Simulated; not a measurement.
# Collinear magnetic orders of FeAs (Westerveldite), part 2 of 2

Wanted: the moments of FeAs (Westerveldite) and the energy of each order that was tried.

Plane-wave spin-polarised DFT; first run at PBEsol; each input names its own settings.

So far, largest site moment (μB): step 2 (start 1: ferro ++++) 0.746; step 3 (order 2, typed as antiferro +−+−) 1.16; step 4 (start 3: antiferro +−−+) 1.04.

The database entry behind the starting cell differs from later determinations by our own check (old inner coordinates), so it need not match the best structure at ambient conditions.

## Step 5: Run 4 (antiferro q=(1/2,0,0) +−+−+−+−)

Level of this step: PBEsol; plane-wave spin-polarised DFT, collinear, default PAW files, self-consistent single point.

Wavevectors q are in fractions of the reciprocal vectors of the first cell as typed.

The cell is doubled to 16 atoms to hold this order.

The input, input.yaml:

```yaml
crystal:
  lattice:
    - [10.878, 0.0, 0.0]
    - [0.0, 3.373, 0.0]
    - [0.0, 0.0, 6.028]
  atoms:
    - { symbol: Fe, position: [0.495, 0.75, 0.19], spin: 2.8 }
    - { symbol: Fe, position: [0.995, 0.75, 0.19], spin: -2.8 }
    - { symbol: Fe, position: [0.005, 0.25, 0.81], spin: 2.8 }
    - { symbol: Fe, position: [0.505, 0.25, 0.81], spin: -2.8 }
    - { symbol: Fe, position: [0.255, 0.25, 0.69], spin: 2.8 }
    - { symbol: Fe, position: [0.755, 0.25, 0.69], spin: -2.8 }
    - { symbol: Fe, position: [0.245, 0.75, 0.31], spin: 2.8 }
    - { symbol: Fe, position: [0.745, 0.75, 0.31], spin: -2.8 }
    - { symbol: As, position: [0.4, 0.75, 0.58] }
    - { symbol: As, position: [0.9, 0.75, 0.58] }
    - { symbol: As, position: [0.1, 0.25, 0.42] }
    - { symbol: As, position: [0.6, 0.25, 0.42] }
    - { symbol: As, position: [0.35, 0.25, 0.08] }
    - { symbol: As, position: [0.85, 0.25, 0.08] }
    - { symbol: As, position: [0.15, 0.75, 0.92] }
    - { symbol: As, position: [0.65, 0.75, 0.92] }
magnetization:
  spin_polarized: true
kpoints:
  mp_grid: { grid: [4, 14, 8] }
hamiltonian:
  xc: pbesol
scf:
  occupations: { method: fermi_dirac, width: 0.1 }
  lower_state_search: "off"
checkpoint:
  write: ground.run
  compress: false
  write_wavefunctions: false
  write_every: 100000
```

Started as:

```
> dft run input.yaml --threads 4 --pin off --max-ram 8192MiB --backend cpu --events-out ev --progress --plain --runs-dir out
```

Numbers of over 12 decimals in the logs are rounded to 6 here.

What it wrote:

```text
Engine: dft, aarch64-unknown-linux-gnu
Pseudopotentials: kind: paw
Pseudopotential: Fe, paw, valence charge 16, recommended cutoff 420 eV (normal), Fe.paw
Pseudopotential: As, paw, valence charge 15, recommended cutoff 420 eV (normal), As.paw
Functional definition: PBEsol
  exchange = pbesol_x
  correlation = pbesol_c
Crystal: 16 atoms, lattice volume = 221.176 Å³
Basis set: ecut = 420 eV, 4347 PW (Γ)
Bands: 163, of which v1, the nominal top of the filled ones, is band 124 counted from 1 (123 counted from 0)
Symmetry: 4 space group operations
[...]
SCF iter  21: F=—  HF=-74099.205646 eV  |F-HF|=—  |Δ(HF+E_count)|=   3.39e-5  Δρ=5.47e-4 (↑4.92e-4 ↓5.47e-4)  dr2=1.79e-3  dr2_m=1.87e-4  M=-0.003 μB ∫|m|=8.702 μB  β_m=0.74  ethr=3.20e-7  ⟨swp⟩=2.0  Hψ=72551  notcnv=0  defer=5400
SCF iter  22: F=—  HF=-74099.205797 eV  |F-HF|=—  |Δ(HF+E_count)|=   1.51e-4  Δρ=2.00e-4 (↑1.20e-4 ↓2.00e-4)  dr2=1.04e-4  dr2_m=3.02e-5  M=0.000 μB ∫|m|=8.659 μB  β_m=0.82  ethr=3.20e-7  ⟨swp⟩=2.0  Hψ=49444  notcnv=0  defer=5400
Error: SIGTERM received: cancelled by the caller after 22 completed SCF iterations
```

Run time: 5 min. Hardware: 4 threads of Arm Neoverse V2, shared host; peak memory 5.8 GiB.

Residual by cycle:

cycle, log10 residual and a bar from the least value:
```
        1        1.2 ##############################
        3        0.4 #########################
        5       -0.9 #################
        7       -2.2 ##########
        9       -1.7 #############
       11       -2.3 ##########
       12       -2.8 #######
       14       -3.1 #####
       16       -0.3 #####################
       18       -3.1 #####
       20       -2.1 ###########
       22       -4.0
```

The run was cut off at its time limit.

After 22 cycles the residual stands at 1.0e-4.

The program's message: “Error: SIGTERM received: cancelled by the caller after 22 completed SCF iterations”

## Step 6: Run 5 (antiferro q=(0,0,1/2) +−+−+−+−)

The cell is doubled to 16 atoms to hold this order.

The input, input.yaml:

```yaml
crystal:
  lattice:
    - [5.439, 0.0, 0.0]
    - [0.0, 3.373, 0.0]
    - [0.0, 0.0, 12.056]
  atoms:
    - { symbol: Fe, position: [0.99, 0.75, 0.095], spin: 2.8 }
    - { symbol: Fe, position: [0.99, 0.75, 0.595], spin: -2.8 }
    - { symbol: Fe, position: [0.01, 0.25, 0.405], spin: 2.8 }
    - { symbol: Fe, position: [0.01, 0.25, 0.905], spin: -2.8 }
    - { symbol: Fe, position: [0.51, 0.25, 0.345], spin: 2.8 }
    - { symbol: Fe, position: [0.51, 0.25, 0.845], spin: -2.8 }
    - { symbol: Fe, position: [0.49, 0.75, 0.155], spin: 2.8 }
    - { symbol: Fe, position: [0.49, 0.75, 0.655], spin: -2.8 }
    - { symbol: As, position: [0.8, 0.75, 0.29] }
    - { symbol: As, position: [0.8, 0.75, 0.79] }
    - { symbol: As, position: [0.2, 0.25, 0.21] }
    - { symbol: As, position: [0.2, 0.25, 0.71] }
    - { symbol: As, position: [0.7, 0.25, 0.04] }
    - { symbol: As, position: [0.7, 0.25, 0.54] }
    - { symbol: As, position: [0.3, 0.75, 0.46] }
    - { symbol: As, position: [0.3, 0.75, 0.96] }
magnetization:
  spin_polarized: true
kpoints:
  mp_grid: { grid: [8, 14, 4] }
hamiltonian:
  xc: pbesol
scf:
  occupations: { method: fermi_dirac, width: 0.1 }
  lower_state_search: "off"
checkpoint:
  write: ground.run
  compress: false
  write_wavefunctions: false
  write_every: 100000
```

What it wrote:

```text
Engine: dft, aarch64-unknown-linux-gnu
Pseudopotentials: kind: paw
Pseudopotential: Fe, paw, valence charge 16, recommended cutoff 420 eV (normal), Fe.paw
Pseudopotential: As, paw, valence charge 15, recommended cutoff 420 eV (normal), As.paw
Functional definition: PBEsol
  exchange = pbesol_x
  correlation = pbesol_c
Crystal: 16 atoms, lattice volume = 221.176 Å³
Basis set: ecut = 420 eV, 4333 PW (Γ)
Bands: 163, of which v1, the nominal top of the filled ones, is band 124 counted from 1 (123 counted from 0)
Symmetry: 4 space group operations
[...]
SCF iter  21: F=—  HF=-74099.227451 eV  |F-HF|=—  |Δ(HF+E_count)|=   1.07e-4  Δρ=1.56e-3 (↑1.31e-3 ↓1.56e-3)  dr2=1.34e-2  dr2_m=1.55e-3  M=0.001 μB ∫|m|=8.463 μB  β_m=0.76  ethr=3.13e-7  ⟨swp⟩=2.1  Hψ=78201  notcnv=0  defer=5338
SCF iter  22: F=—  HF=-74099.227390 eV  |F-HF|=—  |Δ(HF+E_count)|=   6.09e-5  Δρ=1.22e-3 (↑9.66e-4 ↓1.22e-3)  dr2=1.03e-2  dr2_m=8.72e-4  M=-0.018 μB ∫|m|=8.364 μB  β_m=0.88  ethr=3.13e-7  ⟨swp⟩=2.0  Hψ=79343  notcnv=0  defer=5338
Error: SIGTERM received: cancelled by the caller after 22 completed SCF iterations
```

The job ended after 5 min (4 threads; peak memory 5.8 GiB).

Residual by cycle:

cycle, log10 residual and a bar from the least value:
```
        1        1.3 ##############################
        3        0.9 ############################
        5       -0.8 ################
        7       -2.4 #####
        9       -1.8 #########
       11       -3.0 #
       12       -3.1 
       14       -2.7 ###
       16       -0.4 ###################
       18       -3.1 
       20       -1.2 #############
       22       -2.0 ########
```

The run was cut off at its time limit.

After 22 cycles the residual stands at 0.010.

The program's message: “Error: SIGTERM received: cancelled by the caller after 22 completed SCF iterations”

## Step 7: The states side by side

Lowest of the starts tried; no proof of the ground state. Ranking, by row:

| typed order | final state | order kept | energy over the lowest (meV an atom) | energy (meV a magnetic atom) | largest moment (μB) | net moment (μB a cell) | atoms |
| --- | --- | --- | --- | --- | --- | --- | --- |
| antiferro +-+- | antiferromagnetic | yes | 0 | 0 | 1.161 | 0 | 8 |
| antiferro +--+ | antiferromagnetic | yes | 0.779 | 1.559 | 1.045 | 0 | 8 |
| ferro ++++ | ferromagnetic | yes | 7.416 | 14.83 | 0.746 | 2.791 | 8 |

## Step 8: Summary of results

```
lowest state found                : antiferromagnetic (typed antiferro +−+−)
largest site moment in that state : 1.16 μB
net moment a cell in that state   : 0 μB
next state                        : antiferromagnetic, 1.56 meV a magnetic atom higher
```

Of the runs that finished, the antiferromagnetic state from the start «antiferro +−+−» lies lowest, with moments up to 1.16 μB, 1.6 meV a magnetic atom below the next, another antiferromagnetic state. The two lowest states lie so close that the mesh, the functional or spin–orbit coupling could swap them. Not in the ranking, since the run did not finish: «antiferro q=(1/2,0,0) +−+−+−+−» and «antiferro q=(0,0,1/2) +−+−+−+−». These are free energies at a smearing of 0.1 eV; extrapolated to zero width the step to the next state is 4.28 meV a magnetic atom.

**Limits.** Only free energies at a smearing of 0.1 eV are compared; with states at the Fermi level the differences shift at zero width. Only 3 distinct collinear end states were compared; further patterns, canted and longer-period orders are not in the ranking. Computed site moments are spin alone, inside a sphere; measured ones hold the orbital part as well. The cell is a database entry; whether it is the phase that this substance takes at low temperature was not checked, so the results belong to this structure alone. The program's own search for lower states was off in the run that this rests on.

Calculation against experiment:

```
        quantity  measured           PBEsol
moment (Fe) (μB)       0.5  1.16 (+132.2 %)
```

Measured values from arxiv:1012.1391 (2010).

How well it matches: The moment is off by +132.2 %. No cell relaxation is part of this session.

[Logs and program files are shortened in this print: banners, set-up blocks, solver, clock and traceback lines can be left out without a mark of their own.]

[Logs are printed without paths, hosts, clocks, repeated set-up lines and the standing remarks that a program may print on its own settings, such as how far it seeks lower states.]

[Hosts, paths, dates, database ids (printed as entryN), source tags and the programs' standing remarks are cut or masked in the printed files.]

[Where a cell is said to come from a database of computed structures, the database is the Materials Project.]
